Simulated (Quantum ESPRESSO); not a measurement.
# CaC2: band edges, effective masses and transport, part 5 of 6

How do electrons and holes move in CaC2? Find the band edges, their curvature and the transport coefficients against doping.

Quantum ESPRESSO 7.5; DFT PBEsol, scalar-relativistic, plane waves, PseudoDojo stringent norm-conserving pseudopotentials.

So far, gap on the ground-state mesh (eV): step 2 (a first look on a coarse mesh) 2.34; step 3 (relaxation) 2.14. The relaxed cell has a, b, c = 3.731, 4.846, 5.261 Å (conventional setting).

## Step 7: Locating the extrema

An extremum need not lie on a mesh point. Small steps around each candidate give slope and curvature, and a Newton step moves towards the true extremum.

Input file bands.in:

```
&CONTROL
  verbosity = 'high'
  calculation = 'bands'
  prefix      = 'x'
  outdir      = './tmp'
  pseudo_dir  = './pseudo'
/
&SYSTEM
  nbnd = 18
  ibrav       = 0
  nat         = 3
  ntyp        = 2
  ecutwfc     = 82.0
  occupations = 'fixed'
/
&ELECTRONS
  diago_full_acc = .true.
  diago_thr_init = 1.0d-9
  conv_thr         = 1.0d-12
  mixing_beta      = 0.7
  electron_maxstep = 100
/
ATOMIC_SPECIES
 Ca     40.0780  Ca.upf
 C      12.0110  C.upf
CELL_PARAMETERS angstrom
    -1.865517651    2.422785114    2.630573866
     1.865517651   -2.422785114    2.630573866
     1.865517651    2.422785114   -2.630573866
ATOMIC_POSITIONS crystal
 Ca     0.000000000   0.000000000   0.000000000
 C      0.370160565   0.500000000   0.870160565
 C      0.629839435   0.500000000   0.129839435
K_POINTS crystal
 19
   0.250000000 -0.250000000  0.250000000 1
   0.228191554 -0.228191554  0.271808446 1
   0.278323065 -0.278323065  0.278323065 1
   0.280752176 -0.219247824  0.219247824 1
   0.254606531 -0.254606531  0.285448331 1
   0.214551669 -0.214551669  0.245393469 1
   0.256324172 -0.212834028  0.243675828 1
   0.212834028 -0.256324172  0.287165972 1
   0.291772504 -0.248282359  0.248282359 1
   0.248282359 -0.291772504  0.291772504 1
   0.271808446 -0.271808446  0.228191554 1
   0.221676935 -0.221676935  0.221676935 1
   0.219247824 -0.280752176  0.280752176 1
   0.245393469 -0.245393469  0.214551669 1
   0.285448331 -0.285448331  0.254606531 1
   0.243675828 -0.287165972  0.256324172 1
   0.287165972 -0.243675828  0.212834028 1
   0.208227496 -0.251717641  0.251717641 1
   0.251717641 -0.208227496  0.208227496 1
```

Launch:

```console
> OMP_NUM_THREADS=1 mpirun -n 4 pw.x -nk 4 -in bands.in > bands.out
```

What it wrote:

```text
[banner, memory and clock lines left out]
Program PWSCF v.7.5

     Atomic positions and unit cell read from directory:
     ./tmp/x.save/

     Message from routine setup:
     using ibrav=0 with symmetry is DISCOURAGED, use correct ibrav instead

     G-vector sticks info

     bravais-lattice index     =            0
     lattice parameter (alat)  =       7.6224  a.u.
     unit-cell volume          =     320.9382 (a.u.)^3
     number of atoms/cell      =            3
     number of atomic types    =            2
     number of electrons       =        18.00
     number of Kohn-Sham states=           18
     kinetic-energy cutoff     =      82.0000  Ry
     charge density cutoff     =     328.0000  Ry
     Exchange-correlation= PBESOL
                           (   1   4  10   8   0   0   0)

     celldm(1)=   7.622407  celldm(2)=   0.000000  celldm(3)=   0.000000
     celldm(4)=   0.000000  celldm(5)=   0.000000  celldm(6)=   0.000000

     crystal axes: (cart. coord. in units of alat)
               a(1) = (  -0.462494   0.600650   0.652165 )
               a(2) = (   0.462494  -0.600650   0.652165 )
               a(3) = (   0.462494   0.600650  -0.652165 )

     reciprocal axes: (cart. coord. in units 2 pi/alat)
               b(1) = (  0.000000  0.832431  0.766678 )
               b(2) = (  1.081095  0.000000  0.766678 )
               b(3) = (  1.081095  0.832431  0.000000 )

     PseudoPot. # 1 for Ca read from file:
     ./pseudo/Ca.upf
     Pseudo is Norm-conserving + core correction, Zval = 10.0
     Using radial grid of 1746 points,  6 beta functions with:
                l(1) =   0
                l(2) =   0
                l(3) =   1
                l(4) =   1
                l(5) =   2
                l(6) =   2

     PseudoPot. # 2 for C  read from file:
     ./pseudo/C.upf
     Pseudo is Norm-conserving + core correction, Zval =  4.0
     Using radial grid of 1248 points,  4 beta functions with:
                l(1) =   0
                l(2) =   0
                l(3) =   1
                l(4) =   1

     atomic species   valence    mass     pseudopotential
     Ca               10.00    40.07800     Ca( 1.00)
     C                 4.00    12.01100     C ( 1.00)

      8 Sym. Ops., with inversion, found

   Cartesian axes

     site n.     atom                  positions (alat units)
         1        Ca     tau(   1) = (   0.0000000   0.0000000   0.0000000  )
         2        C      tau(   2) = (   0.4624940   0.4446740  -0.0000000  )
         3        C      tau(   3) = (   0.0000000   0.1559762   0.6521646  )

   Crystallographic axes

     site n.     atom                  positions (cryst. coord.)
         1        Ca     tau(   1) = (  0.0000000  0.0000000  0.0000000  )
         2        C      tau(   2) = (  0.3701606  0.5000000  0.8701606  )
         3        C      tau(   3) = (  0.6298394  0.5000000  0.1298394  )

     number of k points=    19
                       cart. coord. in units 2pi/alat
        k(    1) = (   0.0000000   0.4162156   0.0000000), wk =   0.1052632
        k(    2) = (   0.0471540   0.4162156   0.0000000), wk =   0.1052632
        k(    3) = (  -0.0000000   0.4633696   0.0000000), wk =   0.1052632
        k(    4) = (   0.0000000   0.4162156   0.0471540), wk =   0.1052632
        k(    5) = (   0.0333429   0.4495586   0.0000000), wk =   0.1052632
        k(    6) = (   0.0333429   0.3828727  -0.0000000), wk =   0.1052632
        [...]

                       cryst. coord.
        k(    1) = (   0.2500000  -0.2500000   0.2500000), wk =   0.1052632
        k(    2) = (   0.2281916  -0.2281916   0.2718084), wk =   0.1052632
        k(    3) = (   0.2783231  -0.2783231   0.2783231), wk =   0.1052632
        k(    4) = (   0.2807522  -0.2192478   0.2192478), wk =   0.1052632
        k(    5) = (   0.2546065  -0.2546065   0.2854483), wk =   0.1052632
        k(    6) = (   0.2145517  -0.2145517   0.2453935), wk =   0.1052632
        [...]

     Dense  grid:    32171 G-vectors     FFT dimensions: (  45,  45,  45)

     Dynamical RAM for                 wfc:       1.11 MB

     Dynamical RAM for     wfc (w. buffer):       1.11 MB

     Dynamical RAM for           str. fact:       0.98 MB

     Dynamical RAM for           local pot:       0.00 MB

     Dynamical RAM for          nlocal pot:       2.09 MB

     Dynamical RAM for                qrad:       2.91 MB

     Dynamical RAM for          rho,v,vnew:       3.56 MB

     Dynamical RAM for           G-vectors:       2.09 MB

     Dynamical RAM for          h,s,v(r/c):       0.06 MB

     Dynamical RAM for          <psi|beta>:       0.01 MB

     Dynamical RAM for                 psi:       2.21 MB

     Dynamical RAM for                hpsi:       2.21 MB

     Dynamical RAM for      wfcinit/wfcrot:       2.22 MB

     The potential is recalculated from file :
     ./tmp/x.save/charge-density

     Starting wfcs are   13 randomized atomic wfcs +    5 random wfcs

     Band Structure Calculation
     Davidson diagonalization with overlap

     Computing kpt #:     1  of     5 on this pool

     Computing kpt #:     2  of     5 on this pool

     Computing kpt #:     3  of     5 on this pool

     Computing kpt #:     4  of     5 on this pool

     Computing kpt #:     5  of     5 on this pool

     ethr =  1.00E-09,  avg # of iterations = 29.2

     End of band structure calculation

          k = 0.0000 0.4162 0.0000 (  4027 PWs)   bands (ev):

   -33.7015 -14.8824 -14.8600 -14.7044  -7.5527   0.4351   2.9425   3.5912
     4.5858   8.6398   9.9092  10.8919  11.2129  11.6653  12.5577  13.4081
    13.6582  15.2296

          k = 0.0472 0.4162 0.0000 (  4027 PWs)   bands (ev):

   -33.7014 -14.8820 -14.8597 -14.7071  -7.5516   0.4472   2.9494   3.5757
     4.5731   8.6017   9.9229  10.8424  11.2315  11.6710  12.5712  13.4609
    13.6666  15.2926

          k =-0.0000 0.4634 0.0000 (  4051 PWs)   bands (ev):

   -33.7002 -14.8901 -14.8696 -14.7082  -7.5241   0.4219   2.8125   3.5607
     4.5891   8.9895   9.7048  11.0299  11.3453  11.8173  12.5031  13.5074
    13.7187  14.9941

          k = 0.0000 0.4162 0.0472 (  4031 PWs)   bands (ev):

   -33.7015 -14.8916 -14.8517 -14.7044  -7.5468   0.4243   2.9387   3.5889
     4.5775   8.6489   9.9182  10.8804  11.2419  11.7144  12.5531  13.2899
    13.7266  15.2337

     [... levels at further points cut ...]
          k = 0.0000 0.3829 0.0333 (  4017 PWs)   bands (ev):

   -33.7025 -14.8813 -14.8487 -14.7019  -7.5739   0.4657   3.0392   3.6236
     4.5312   8.4091  10.0564  10.6387  11.1352  11.5936  12.7683  13.1976
    13.7778  15.4411

     XML data file, pseudopotentials, collected wavefunctions
```

Elapsed: 5.6 s, on 4 MPI ranks of Arm Neoverse V1, shared host; peak memory 0.08 GiB.

## Step 8: Search between mesh points

Input file bands.in:

```
&CONTROL
  verbosity = 'high'
  calculation = 'bands'
  prefix      = 'x'
  outdir      = './tmp'
  pseudo_dir  = './pseudo'
/
&SYSTEM
  nbnd = 18
  ibrav       = 0
  nat         = 3
  ntyp        = 2
  ecutwfc     = 82.0
  occupations = 'fixed'
/
&ELECTRONS
  diago_full_acc = .true.
  diago_thr_init = 1.0d-9
  conv_thr         = 1.0d-12
  mixing_beta      = 0.7
  electron_maxstep = 100
/
ATOMIC_SPECIES
 Ca     40.0780  Ca.upf
 C      12.0110  C.upf
CELL_PARAMETERS angstrom
    -1.865517651    2.422785114    2.630573866
     1.865517651   -2.422785114    2.630573866
     1.865517651    2.422785114   -2.630573866
ATOMIC_POSITIONS crystal
 Ca     0.000000000   0.000000000   0.000000000
 C      0.370160565   0.500000000   0.870160565
 C      0.629839435   0.500000000   0.129839435
K_POINTS crystal
 19
   0.265563158 -0.265563158  0.265563158 1
   0.258293676 -0.258293676  0.272832640 1
   0.275004180 -0.275004180  0.275004180 1
   0.275813883 -0.255312433  0.255312433 1
   0.267098669 -0.267098669  0.277379268 1
   0.253747048 -0.253747048  0.264027648 1
   0.267671216 -0.253174501  0.263455101 1
   0.253174501 -0.267671216  0.277951815 1
   0.279487326 -0.264990611  0.264990611 1
   0.264990611 -0.279487326  0.279487326 1
   0.272832640 -0.272832640  0.258293676 1
   0.256122136 -0.256122136  0.256122136 1
   0.255312433 -0.275813883  0.275813883 1
   0.264027648 -0.264027648  0.253747048 1
   0.277379268 -0.277379268  0.267098669 1
   0.263455101 -0.277951815  0.267671216 1
   0.277951815 -0.263455101  0.253174501 1
   0.251638990 -0.266135705  0.266135705 1
   0.266135705 -0.251638990  0.251638990 1
```

What it wrote:

```text
[banner, memory and clock lines left out]
Program PWSCF v.7.5

     Atomic positions and unit cell read from directory:
     ./tmp/x.save/

     Message from routine setup:
     using ibrav=0 with symmetry is DISCOURAGED, use correct ibrav instead

     G-vector sticks info

     bravais-lattice index     =            0
     lattice parameter (alat)  =       7.6224  a.u.
     unit-cell volume          =     320.9382 (a.u.)^3
     number of atoms/cell      =            3
     number of atomic types    =            2
     number of electrons       =        18.00
[...]
-33.7008 -14.8868 -14.8652 -14.7068  -7.5360   0.4238   2.8703   3.5701
[...]
13.5771  15.0978

          k = 0.0000 0.4578-0.0000 (  4047 PWs)   bands (ev):

[...]
13.6791  15.0178

          k =-0.0000 0.4421 0.0157 (  4038 PWs)   bands (ev):

[...]
13.6373  15.0916

     [... levels at further points cut ...]
          k =-0.0000 0.4310 0.0111 (  4030 PWs)   bands (ev):

   -33.7011 -14.8857 -14.8624 -14.7056  -7.5427   0.4256   2.9001   3.5793
     4.5949   8.7482   9.8447  10.9689  11.2560  11.7146  12.5018  13.4810
    13.6245  15.1480

     XML data file, pseudopotentials, collected wavefunctions
```

Run time: 5.6 s. Hardware: 4 MPI ranks; peak memory 0.08 GiB.

[end of part 5 of 6]

[Launcher and loader lines and one remark on files are left out of these logs.]

[Logs are printed without paths, hosts, clocks, repeated set-up lines and the standing remarks that a program may print on its own settings, such as how far it seeks lower states.]

[Hosts, paths, dates, database ids (printed as entryN), source tags and the programs' standing remarks are cut or masked in the printed files.]
